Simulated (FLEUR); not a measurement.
Records of electronic-structure calculations.

```cif
data_gds
_symmetry_space_group_name_H-M 'Fm-3m'
_symmetry_Int_Tables_number 225
_cell_length_a 5.5912
_cell_length_b 5.5912
_cell_length_c 5.5912
_cell_angle_alpha 90.000
_cell_angle_beta 90.000
_cell_angle_gamma 90.000
_cell_volume 174.79
loop_
_atom_site_label
_atom_site_type_symbol
_atom_site_symmetry_multiplicity
_atom_site_Wyckoff_symbol
_atom_site_fract_x
_atom_site_fract_y
_atom_site_fract_z
_atom_site_occupancy
Gd1 Gd 4 a 0.00000 0.00000 0.00000 1
S1 S 4 b 0.00000 0.00000 0.50000 1
_calc_subject 'GdS: which magnetic order is lowest'
_calc_method 'PBE with U = 6.7 eV, J = 0.7 eV on Gd f; all-electron FLAPW, Dirac cores, scalar-relativistic bands (and 1 further level or step)'
_calc_program 'FLEUR MaX-R8.1'
_calc_settings_of_one_run 'kmax 3.69 1/bohr, gmax 11.1 1/bohr, muffin tin radii Gd: 2.8, S: 2.03 bohr, lmax Gd: [10, 8], S: [8, 6], hist occupations, smearing width 0.05 eV, mixer Anderson, mixing 0.05, max iterations 130, stop 0.0001 me/bohr³, collinear spin, 6×6×3 k-mesh, double counting FLL, mesh matched on, seeded occupations whole cubic f orbitals, Hund's first rule, starting moments 7 -7 0 0 μB'
_calc_cost '5 runs, 5 min in all on 4 MPI ranks of Intel Xeon Platinum 8488C (Sapphire Rapids), shared host (the runs of this entry)'
_calc_notes 'Only 3 starts were tried; other patterns of signs, canted and longer-period orders were not.'
_calc_lowest_state_found 'antiferromagnetic (initial antiferro q=(0,0,1/2) +-)'
_calc_largest_site_spin_moment '7.16 μB'
_calc_next_finished_state 'antiferromagnetic, 17.7 meV a seeded atom higher'
_calc_orbital_moment_on_the_atom_of_largest_spin_along_its_spin_spin_orbit_run '-0.00918 μB'
_calc_spin_plus_orbital_moment 'Gd 7.14 μB'
```

[Logs and program files are shortened in this print: banners, set-up blocks, solver, clock and traceback lines can be left out without a mark of their own.]

[Logs are printed without paths, hosts, clocks, repeated set-up lines and the standing remarks that a program may print on its own settings, such as how far it seeks lower states.]

[Hosts, paths, dates, database ids (printed as entryN), source tags and the programs' standing remarks are cut or masked in the printed files.]

[Where a cell is said to come from a database of computed structures, the database is the Materials Project.]
